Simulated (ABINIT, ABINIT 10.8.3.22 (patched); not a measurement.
**Ba2H3I (P-3m1): one start, several treatments of the self-energy**

How much does the gap of Ba2H3I (P-3m1) depend on the approximation to the self-energy?

Method: LDA and many-body steps on it, plane waves, in ABINIT 10.8.3.22 (patched build).

This is a report of a sequence of runs, with most program output left out.

## Step 1: Starting point

It takes space group P-3m1 (No. 164, trigonal). The conventional cell has a = 4.536 Å, b = 4.536 Å, c = 8.120 Å, α = 90.00°, β = 90.00°, γ = 120.00°. Nearest to Ba lie 7 H at 2.64 to 3.02 Å and 3 I at 3.66 Å. Nearest to H lie 4 Ba at 2.64 to 2.67 Å. Nearest to H lie 6 H at 2.87 Å and 6 Ba at 3.02 Å. I has 6 Ba at 3.66 Å nearest. Farther neighbours and most contacts between anions are not listed.

Structure file:

```cif
data_structure
_symmetry_space_group_name_H-M 'P-3m1'
_symmetry_Int_Tables_number 164
_cell_length_a 4.5364
_cell_length_b 4.5364
_cell_length_c 8.1196
_cell_angle_alpha 90.000
_cell_angle_beta 90.000
_cell_angle_gamma 120.000
_cell_volume 144.71
loop_
_atom_site_label
_atom_site_type_symbol
_atom_site_symmetry_multiplicity
_atom_site_Wyckoff_symbol
_atom_site_fract_x
_atom_site_fract_y
_atom_site_fract_z
_atom_site_occupancy
Ba1 Ba 2 d 0.66667 0.33333 0.68472 1
H1 H 2 d 0.66667 0.33333 0.35610 1
H2 H 1 b 0.00000 0.00000 0.50000 1
I1 I 1 a 0.00000 0.00000 0.00000 1
```

The cell and positions are those that the Materials Project relaxed with its own functionals (PBE, PBE+U or r2SCAN), kept fixed. Spin-orbit coupling is left out unless a step names it.

## Step 2: Empty states on the mesh, 3×3×1 mesh, 136 bands

This step: ABINIT 10.8.3.22 (patched build); DFT, LDA, plane waves, norm-conserving pseudopotentials.

The sums over transitions need many empty states on a uniform mesh; this step solves for them.

File run.abi:

```
acell 3*1.0 Angstrom
rprim 
  4.536403231722 0.000000000020 0.000000000000
  -2.268201615878 3.928640440471 0.000000000000
  0.000000000000 0.000000000000 8.119554120000
ntypat 3
znucl 56 1 53
natom 6
typat 1 1 2 2 2 3
xred 
  0.666666666667 0.333333333333 0.684719380000
  0.333333333333 0.666666666667 0.315280620000
  0.666666666667 0.333333333333 0.356100520000
  0.333333333333 0.666666666667 0.643899480000
  0.000000000000 0.000000000000 0.500000000000
  0.000000000000 0.000000000000 0.000000000000
pp_dirpath "pseudos"
pseudos "Ba.upf, H.upf, I.upf"
ecut 31
ngkpt 3 3 1
nshiftk 1
shiftk 0 0 0
kptopt 1
chksymbreak 0
iscf -2
irdden 1
istwfk *1
nband 136
nbdbuf 12
tolwfr 1e-09
nstep 60
prtvol 0
indata_prefix "in"
outdata_prefix "out"
tmpdata_prefix "tmp"
```

Started as:

```sh
$ abinit run.abi > log
```

Elapsed: 1.9 min, on 1 MPI rank of Arm Neoverse V1, shared host; peak memory 0.13 GiB.

This step gave:

| Item | Value |
| --- | --- |
| gap | 2.309 eV |
| k of the valence top | 0, 0, 0 |
| k of the conduction bottom | 0.3333, 0.3333, 0 |
| least direct gap | 2.472 eV |
| k points computed | 3 |
| lowest point of the top converged band, above the valence top | 39.38 eV |

On this mesh the gap is 2.309 eV.

The density comes from a self-consistent run that is not shown.

## Step 3: Screening, 3×3×1 mesh, 124 bands, screening to 122.5 eV

The RPA dielectric matrix is built and inverted for each q.

This step: RPA screening on LDA, plane waves, norm-conserving pseudopotentials.

run.abi, as its differences from that of step 2:

```diff
@@ -24,10 +24,11 @@
 chksymbreak 0
-iscf -2
-irdden 1
 istwfk *1
-nband 136
-nbdbuf 12
-tolwfr 1e-09
-nstep 60
-prtvol 0
+occopt 1
+irdwfk 1
+optdriver 3
+nband 124
+ecuteps 4.5
+inclvkb 2
+awtr 1
+symchi 1
 indata_prefix "in"
```

Started as:

```sh
$ abinit run.abi > log
```

Wall time 47 s (1 MPI rank); peak memory 0.35 GiB.

Numbers from this step:

```
ε∞ with local fields, on this mesh, along the program's q direction : 4.953
the same without local fields                                       : 5.663
plasma frequency                                                    : 16.91 eV
plane waves in the screening matrix                                 : 429
```

Local fields lower ε∞ by 13 %. On a Γ-centred mesh this coarse the value itself is usually too large, while a short band sum pulls it down.

## Step 4: G0W0, Godby-Needs plasmon pole

The self-energy is evaluated for the states that the input lists, and the levels follow from it, in one-shot runs by the linearised quasiparticle equation.

This step: G0W0 on LDA, plane waves, norm-conserving pseudopotentials.

run.abi, as its differences from that of step 3:

```diff
@@ -27,8 +27,17 @@
 irdwfk 1
-optdriver 3
+optdriver 4
 nband 124
+gwcalctyp 0
+ecutsigx 31
+symsigma 1
+nkptgw 2
+kptgw 
+  0.0000000000 0.0000000000 0.0000000000
+  0.3333333333 0.3333333333 0.0000000000
+bdgw 
+  14 18
+  14 17
 ecuteps 4.5
-inclvkb 2
-awtr 1
-symchi 1
+irdscr 1
+ppmodel 1
 indata_prefix "in"
```

Started as:

```sh
$ abinit run.abi > log
```

The job ended after 38 s (1 MPI rank; peak memory 0.35 GiB).

This step gave:

```yaml
g0w0_gap_on_the_points_computed: 3.921 eV
starting_gap_on_the_mesh: 2.309 eV
k_of_the_valence_top: 0, 0, 0
k_of_the_conduction_bottom: 0.3333, 0.3333, 0
z_at_the_valence_top: 0.775
z_at_the_conduction_bottom: 0.815
least_direct_g0w0_gap_on_the_computed_points: 4.007 eV
```

The gap on the mesh goes from 2.31 eV to 3.92 eV, a correction of +1.61 eV.

## Step 5: G0W0, Hybertsen-Louie plasmon pole

run.abi, as its differences from that of step 4:

```diff
@@ -41,3 +41,3 @@
 irdscr 1
-ppmodel 1
+ppmodel 2
 indata_prefix "in"
```

Started as:

```sh
$ abinit run.abi > log
```

Wall time 36 s (1 MPI rank); peak memory 0.35 GiB.

This step gave:

* G0W0 gap on the points computed: 4.024 eV
* starting gap on the mesh: 2.309 eV
* k of the valence top: 0, 0, 0
* k of the conduction bottom: 0.3333, 0.3333, 0
* Z at the valence top: 0.809
* Z at the conduction bottom: 0.839
* least direct G0W0 gap on the computed points: 4.083 eV

Against G0W0 in ABINIT (3×3×1 mesh, 124 bands, screening to 122.5 eV, Godby-Needs plasmon pole), the gap moves by +0.103 eV.

## Step 6: G0W0, von der Linden-Horsch plasmon pole

run.abi, as its differences from that of step 5:

```diff
@@ -41,3 +41,3 @@
 irdscr 1
-ppmodel 2
+ppmodel 3
 indata_prefix "in"
```

Started as:

```sh
$ abinit run.abi > log
```

The job ended after 13 s (1 MPI rank; peak memory 0.34 GiB).

Numbers from this step:

```
G0W0 gap on the points computed              : 4.014 eV
starting gap on the mesh                     : 2.309 eV
k of the valence top                         : 0, 0, 0
k of the conduction bottom                   : 0.3333, 0.3333, 0
least direct G0W0 gap on the computed points : 4.117 eV
```

Against G0W0 in ABINIT (3×3×1 mesh, 124 bands, screening to 122.5 eV, Godby-Needs plasmon pole), the gap moves by +0.093 eV.

## Step 7: G0W0, Engel-Farid plasmon pole

run.abi, as its differences from that of step 6:

```diff
@@ -41,3 +41,3 @@
 irdscr 1
-ppmodel 3
+ppmodel 4
 indata_prefix "in"
```

Started as:

```sh
$ abinit run.abi > log
```

It took 13 s on 1 MPI rank; peak memory 0.34 GiB.

Numbers from this step:

```yaml
g0w0_gap_on_the_points_computed: 3.917 eV
starting_gap_on_the_mesh: 2.309 eV
k_of_the_valence_top: 0, 0, 0
k_of_the_conduction_bottom: 0.3333, 0.3333, 0
least_direct_g0w0_gap_on_the_computed_points: 4.024 eV
```

Against G0W0 in ABINIT (3×3×1 mesh, 124 bands, screening to 122.5 eV, Godby-Needs plasmon pole), the gap moves by −0.004 eV.

## Step 8: One-shot SEX

This step: one-shot SEX on LDA, plane waves, norm-conserving pseudopotentials.

run.abi, as its differences from that of step 7:

```diff
@@ -29,3 +29,3 @@
 nband 124
-gwcalctyp 0
+gwcalctyp 6
 ecutsigx 31
@@ -41,3 +41,2 @@
 irdscr 1
-ppmodel 4
 indata_prefix "in"
```

Started as:

```sh
$ abinit run.abi > log
```

Run time: 4.2 s. Hardware: 1 MPI rank; peak memory 0.27 GiB.

This step gave:

```
quasiparticle gap on the points computed              : 3.115 eV
starting gap on the mesh                              : 2.309 eV
k of the valence top                                  : 0, 0, 0
k of the conduction bottom                            : 0, 0, 0
least direct quasiparticle gap on the computed points : 3.115 eV
```

Against G0W0 in ABINIT (3×3×1 mesh, 124 bands, screening to 122.5 eV, Godby-Needs plasmon pole), the gap moves by −0.806 eV.

## Step 9: One-shot COHSEX

This step: one-shot COHSEX on LDA, plane waves, norm-conserving pseudopotentials.

run.abi, as its differences from that of step 8:

```diff
@@ -29,3 +29,3 @@
 nband 124
-gwcalctyp 6
+gwcalctyp 7
 ecutsigx 31
```

Started as:

```sh
$ abinit run.abi > log
```

Run time: 4.3 s. Hardware: 1 MPI rank; peak memory 0.27 GiB.

Numbers from this step:

| Property | Result |
| --- | --- |
| quasiparticle gap on the points computed | 4.748 eV |
| starting gap on the mesh | 2.309 eV |
| k of the valence top | 0, 0, 0 |
| k of the conduction bottom | 0.3333, 0.3333, 0 |
| least direct quasiparticle gap on the computed points | 4.929 eV |

Against G0W0 in ABINIT (3×3×1 mesh, 124 bands, screening to 122.5 eV, Godby-Needs plasmon pole), the gap moves by +0.827 eV.

## Step 10: One-shot Hartree-Fock

This step: one-shot Hartree-Fock on LDA, plane waves, norm-conserving pseudopotentials.

run.abi, as its differences from that of step 9:

```diff
@@ -28,4 +28,4 @@
 optdriver 4
-nband 124
-gwcalctyp 7
+nband 19
+gwcalctyp 5
 ecutsigx 31
@@ -39,4 +39,4 @@
   14 17
-ecuteps 4.5
-irdscr 1
+ixc_sigma 40
+fftgw 31
 indata_prefix "in"
```

Started as:

```sh
$ abinit run.abi > log
```

Wall time 3.9 s (1 MPI rank); peak memory 0.21 GiB.

Numbers from this step:

| Item | Value |
| --- | --- |
| quasiparticle gap on the points computed | 9.526 eV |
| starting gap on the mesh | 2.309 eV |
| k of the valence top | 0, 0, 0 |
| k of the conduction bottom | 0.3333, 0.3333, 0 |
| least direct quasiparticle gap on the computed points | 9.546 eV |

Against G0W0 in ABINIT (3×3×1 mesh, 124 bands, screening to 122.5 eV, Godby-Needs plasmon pole), the gap moves by +5.605 eV.

## Step 11: Screening, 3×3×1 mesh, 124 bands, screening to 122.5 eV

This step: RPA screening on LDA, plane waves, norm-conserving pseudopotentials.

run.abi, as its differences from that of step 10:

```diff
@@ -27,16 +27,14 @@
 irdwfk 1
-optdriver 4
-nband 19
-gwcalctyp 5
-ecutsigx 31
-symsigma 1
-nkptgw 2
-kptgw 
-  0.0000000000 0.0000000000 0.0000000000
-  0.3333333333 0.3333333333 0.0000000000
-bdgw 
-  14 18
-  14 17
-ixc_sigma 40
-fftgw 31
+optdriver 3
+nband 124
+ecuteps 4.5
+inclvkb 2
+awtr 1
+symchi 1
+gwcalctyp 2
+nfreqre 16
+freqremax 40 eV
+nfreqim 8
+spmeth 1
+nomegasf 120
 indata_prefix "in"
```

Started as:

```sh
$ abinit run.abi > log
```

Wall time 64 s (1 MPI rank); peak memory 0.75 GiB.

This step gave:

* ε∞ with local fields, on this mesh, along the program's q direction: 4.977
* the same without local fields: 5.691
* plasma frequency: 16.91 eV
* plane waves in the screening matrix: 429

## Step 12: G0W0, contour deformation

This step: G0W0 on LDA, plane waves, norm-conserving pseudopotentials.

run.abi, as its differences from that of step 11:

```diff
@@ -27,14 +27,16 @@
 irdwfk 1
-optdriver 3
+optdriver 4
 nband 124
+gwcalctyp 2
+ecutsigx 31
+symsigma 1
+nkptgw 2
+kptgw 
+  0.0000000000 0.0000000000 0.0000000000
+  0.3333333333 0.3333333333 0.0000000000
+bdgw 
+  14 18
+  14 17
 ecuteps 4.5
-inclvkb 2
-awtr 1
-symchi 1
-gwcalctyp 2
-nfreqre 16
-freqremax 40 eV
-nfreqim 8
-spmeth 1
-nomegasf 120
+irdscr 1
 indata_prefix "in"
```

Started as:

```sh
$ abinit run.abi > log
```

It took 21 s on 1 MPI rank; peak memory 0.57 GiB.

Numbers from this step:

```
G0W0 gap on the points computed              : 3.838 eV
starting gap on the mesh                     : 2.309 eV
k of the valence top                         : 0, 0, 0
k of the conduction bottom                   : 0.3333, 0.3333, 0
least direct G0W0 gap on the computed points : 3.939 eV
```

Against G0W0 in ABINIT (3×3×1 mesh, 124 bands, screening to 122.5 eV, Godby-Needs plasmon pole), the gap moves by −0.083 eV.

## Step 13: Screening, 3×3×1 mesh, 124 bands, screening to 122.5 eV

This step: RPA screening on LDA, plane waves, norm-conserving pseudopotentials.

run.abi, as its differences from that of step 12:

```diff
@@ -27,16 +27,11 @@
 irdwfk 1
-optdriver 4
+optdriver 3
 nband 124
-gwcalctyp 2
-ecutsigx 31
-symsigma 1
-nkptgw 2
-kptgw 
-  0.0000000000 0.0000000000 0.0000000000
-  0.3333333333 0.3333333333 0.0000000000
-bdgw 
-  14 18
-  14 17
 ecuteps 4.5
-irdscr 1
+inclvkb 2
+awtr 1
+symchi 1
+gwcalctyp 1
+nfreqre 0
+nfreqim 16
 indata_prefix "in"
```

Started as:

```sh
$ abinit run.abi > log
```

It took 2 min on 1 MPI rank; peak memory 0.4 GiB.

This step gave:

```yaml
eps_infinity_with_local_fields_on_this_mesh_along_the_program_s_q_direction: 4.953
the_same_without_local_fields: 5.663
plasma_frequency: 16.91 eV
plane_waves_in_the_screening_matrix: 429
```

## Step 14: G0W0, analytic continuation

This step: G0W0 on LDA, plane waves, norm-conserving pseudopotentials.

run.abi, as its differences from that of step 13:

```diff
@@ -27,11 +27,18 @@
 irdwfk 1
-optdriver 3
+optdriver 4
 nband 124
+gwcalctyp 1
+ecutsigx 31
+symsigma 1
+nkptgw 2
+kptgw 
+  0.0000000000 0.0000000000 0.0000000000
+  0.3333333333 0.3333333333 0.0000000000
+bdgw 
+  14 18
+  14 17
 ecuteps 4.5
-inclvkb 2
-awtr 1
-symchi 1
-gwcalctyp 1
-nfreqre 0
-nfreqim 16
+irdscr 1
+nomegasi 12
+omegasimax 25 eV
 indata_prefix "in"
```

Started as:

```sh
$ abinit run.abi > log
```

Run time: 45 s. Hardware: 1 MPI rank; peak memory 0.54 GiB.

This step gave:

| Quantity | Value |
| --- | --- |
| G0W0 gap on the points computed | 3.843 eV |
| starting gap on the mesh | 2.309 eV |
| k of the valence top | 0, 0, 0 |
| k of the conduction bottom | 0.3333, 0.3333, 0 |
| least direct G0W0 gap on the computed points | 3.958 eV |

Against G0W0 in ABINIT (3×3×1 mesh, 124 bands, screening to 122.5 eV, Godby-Needs plasmon pole), the gap moves by −0.078 eV.

## Step 15: Side by side

Times are wall times on 1 MPI rank of Arm Neoverse V1, shared host, good to a factor of about two. A run's time includes the screening step that it read.

```tsv
run	mesh	bands	screening cutoff (eV)	DFT gap (eV)	gap on the mesh (eV)	direct (eV)	ε∞ used	time
G0W0, Godby-Needs plasmon pole	3×3×1	124	122.5	2.309	3.921	4.007	4.95	85 s
G0W0, Hybertsen-Louie plasmon pole	3×3×1	124	122.5	2.309	4.024	4.083	4.95	83 s
G0W0, von der Linden-Horsch plasmon pole	3×3×1	124	122.5	2.309	4.014	4.117	4.95	60 s
G0W0, Engel-Farid plasmon pole	3×3×1	124	122.5	2.309	3.917	4.024	4.95	60 s
one-shot SEX	3×3×1	124	122.5	2.309	3.115	3.115	4.95	51 s
one-shot COHSEX	3×3×1	124	122.5	2.309	4.748	4.929	4.95	51 s
one-shot Hartree-Fock	3×3×1	-	-	2.309	9.526	9.546	-	3.9 s
G0W0, contour deformation	3×3×1	124	122.5	2.309	3.838	3.939	4.98	85 s
G0W0, analytic continuation	3×3×1	124	122.5	2.309	3.843	3.958	4.95	2.7 min
```

## Step 16: Outcome

- G0W0, Godby-Needs plasmon pole: 3.921 eV
- G0W0, Hybertsen-Louie plasmon pole: 4.024 eV
- G0W0, von der Linden-Horsch plasmon pole: 4.014 eV
- G0W0, Engel-Farid plasmon pole: 3.917 eV
- one-shot SEX: 3.115 eV
- one-shot COHSEX: 4.748 eV
- one-shot Hartree-Fock: 9.526 eV
- G0W0, contour deformation: 3.838 eV
- G0W0, analytic continuation: 3.843 eV
- known limits: not at the basis limit; no spin-orbit coupling; coarse k mesh

In words: G0W0, Hybertsen-Louie plasmon pole: +0.103 eV against G0W0, Godby-Needs plasmon pole. G0W0, von der Linden-Horsch plasmon pole: +0.093 eV against G0W0, Godby-Needs plasmon pole. G0W0, Engel-Farid plasmon pole: −0.004 eV against G0W0, Godby-Needs plasmon pole. One-shot SEX: −0.806 eV against G0W0, Godby-Needs plasmon pole. One-shot COHSEX: +0.827 eV against G0W0, Godby-Needs plasmon pole. One-shot Hartree-Fock: +5.605 eV against G0W0, Godby-Needs plasmon pole. G0W0, contour deformation: −0.083 eV against G0W0, Godby-Needs plasmon pole. G0W0, analytic continuation: −0.078 eV against G0W0, Godby-Needs plasmon pole. Bare exchange alone opens the gap to 9.53 eV; against G0W0, correlation takes back 5.60 eV. Static COHSEX lies above G0W0: it lacks the factor Z and overstates the Coulomb hole of the filled states. Bands and cutoff are finite, so the gap is not at the basis limit. The miss can reach some tenths of an eV and take either sign; the mesh is an error of its own. In the G0W0 runs levels were corrected at 2 k points alone, so a gap called «on the mesh» is the least over those, and an edge elsewhere would be missed. The 3×3×1 mesh is coarse for this cell, which bears on the long-range parts of exchange and screening. The many-body steps are scalar-relativistic: spin-orbit coupling is not in them.

[Paths, hosts, dates, memory and timing lines, banners, echoed tables and standing remarks are left out of the program output.]

[Logs are printed without paths, hosts, clocks, repeated set-up lines and the standing remarks that a program may print on its own settings, such as how far it seeks lower states.]

[Runs of the session that timed out or met a known fault of the program may be left out.]

[Hosts, paths, dates, database ids (printed as entryN), source tags and the programs' standing remarks are cut or masked in the printed files.]

[G0W0 gaps are taken among the corrected bands and points alone; a level outside them can change the order at an edge.]

[Where the unnamed code stands beside ABINIT at settings called matched, ABINIT's density can come from a denser mesh and the files from another edition; pairs whose starting gaps differed by over 0.03 eV were left out, so agreement reads better than it is.]
